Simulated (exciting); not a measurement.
Two BSE runs for the Lu L₃ edge of LiLuO2, space group R-3m. Run A: exciting, all-electron LAPW+lo, LDA, exchange and screened direct term (singlet BSE), 4×4×4 shifted k points, 24 conduction bands, |G+q| up to 3 bohr⁻¹ (2 in the exchange term), full RPA screening with nempty = 46, Lorentzian half width 2.34 eV. Run B differs in one setting: k mesh, kernel cutoff, basis, band set, screening or width.

Energy from the Kohn–Sham onset, core level to the lowest empty state found on the meshes used; one zero for both, scaled to A's maximum:

| E (eV) | A | B |
| --- | --- | --- |
| -12.0 | 0.06 | 0.07 |
| -11.5 | 0.07 | 0.08 |
| -11.0 | 0.07 | 0.08 |
| -10.5 | 0.08 | 0.09 |
| -10.0 | 0.08 | 0.10 |
| -9.5 | 0.09 | 0.11 |
| -9.0 | 0.10 | 0.13 |
| -8.5 | 0.12 | 0.14 |
| -8.0 | 0.13 | 0.16 |
| -7.5 | 0.15 | 0.19 |
| -7.0 | 0.17 | 0.21 |
| -6.5 | 0.19 | 0.25 |
| -6.0 | 0.22 | 0.29 |
| -5.5 | 0.26 | 0.35 |
| -5.0 | 0.30 | 0.42 |
| -4.5 | 0.36 | 0.51 |
| -4.0 | 0.44 | 0.62 |
| -3.5 | 0.53 | 0.75 |
| -3.0 | 0.64 | 0.87 |
| -2.5 | 0.75 | 0.96 |
| -2.0 | 0.85 | 1.00 |
| -1.5 | 0.92 | 1.00 |
| -1.0 | 0.95 | 0.99 |
| -0.5 | 0.96 | 0.99 |
| 0.0 | 0.96 | 1.00 |
| 0.5 | 0.98 | 1.01 |
| 1.0 | 0.99 | 1.00 |
| 1.5 | 1.00 | 0.96 |
| 2.0 | 0.99 | 0.90 |
| 2.5 | 0.96 | 0.83 |
| 3.0 | 0.91 | 0.76 |
| 3.5 | 0.84 | 0.68 |
| 4.0 | 0.77 | 0.61 |
| 4.5 | 0.69 | 0.55 |
| 5.0 | 0.62 | 0.50 |
| 5.5 | 0.57 | 0.46 |
| 6.0 | 0.52 | 0.43 |
| 6.5 | 0.49 | 0.40 |
| 7.0 | 0.46 | 0.38 |
| 7.5 | 0.42 | 0.36 |
| 8.0 | 0.39 | 0.34 |
| 8.5 | 0.37 | 0.31 |
| 9.0 | 0.34 | 0.29 |
| 9.5 | 0.32 | 0.28 |
| 10.0 | 0.30 | 0.26 |
| 10.5 | 0.28 | 0.25 |
| 11.0 | 0.28 | 0.25 |
| 11.5 | 0.27 | 0.24 |
| 12.0 | 0.26 | 0.24 |
| 12.5 | 0.26 | 0.24 |
| 13.0 | 0.25 | 0.23 |
| 13.5 | 0.25 | 0.23 |
| 14.0 | 0.24 | 0.22 |
| 14.5 | 0.23 | 0.22 |
| 15.0 | 0.23 | 0.21 |
| 15.5 | 0.23 | 0.21 |
| 16.0 | 0.22 | 0.21 |
| 16.5 | 0.23 | 0.21 |
| 17.0 | 0.23 | 0.22 |
| 17.5 | 0.23 | 0.22 |
| 18.0 | 0.24 | 0.23 |
| 18.5 | 0.25 | 0.24 |
| 19.0 | 0.26 | 0.25 |
| 19.5 | 0.27 | 0.26 |
| 20.0 | 0.27 | 0.26 |
| 20.5 | 0.27 | 0.26 |
| 21.0 | 0.26 | 0.25 |
| 21.5 | 0.25 | 0.24 |
| 22.0 | 0.24 | 0.23 |
| 22.5 | 0.22 | 0.22 |
| 23.0 | 0.21 | 0.21 |

**Question.** Which is the likeliest?

The cutoff of the screened term (bohr⁻¹) from 3 to 1.5 and cutoff of the exchange term (bohr⁻¹) from 2 to 1.5. Against run A the r.m.s. difference is 16 %. Moving the earlier curve by -1.0 eV leaves 3 %. The highest maximum lies at 0.5 eV (1.01), against 1.4 eV (1.00). The first bright state moves from -1.71 to -2.36 eV. The kernels miss the short-range part of the Coulomb interaction, its components above their cutoff. Other settings could leave a like mark; this is the change that was made.

Wall times in the study that this comes from, which may hold more runs than are used here (exciting, LDA, LAPW, LiLuO2, 4 atoms, k-mesh 4×4×4), all on 4 MPI ranks of Arm Neoverse V1, shared host:

| run | empty bands | runs | wall time |
| --- | --- | --- | --- |
| SCF | – | 2 | 30 to 34 s each |
| core-level BSE | 24 | 1 | 19 min |
| core-level BSE (altered settings) | 24 | 1 | 10 min |

Each time is that of one step. Some steps read the files of earlier runs, which need not all be listed here.

[Hosts, paths, dates, database ids (printed as entryN), source tags and the programs' standing remarks are cut or masked in the printed files.]
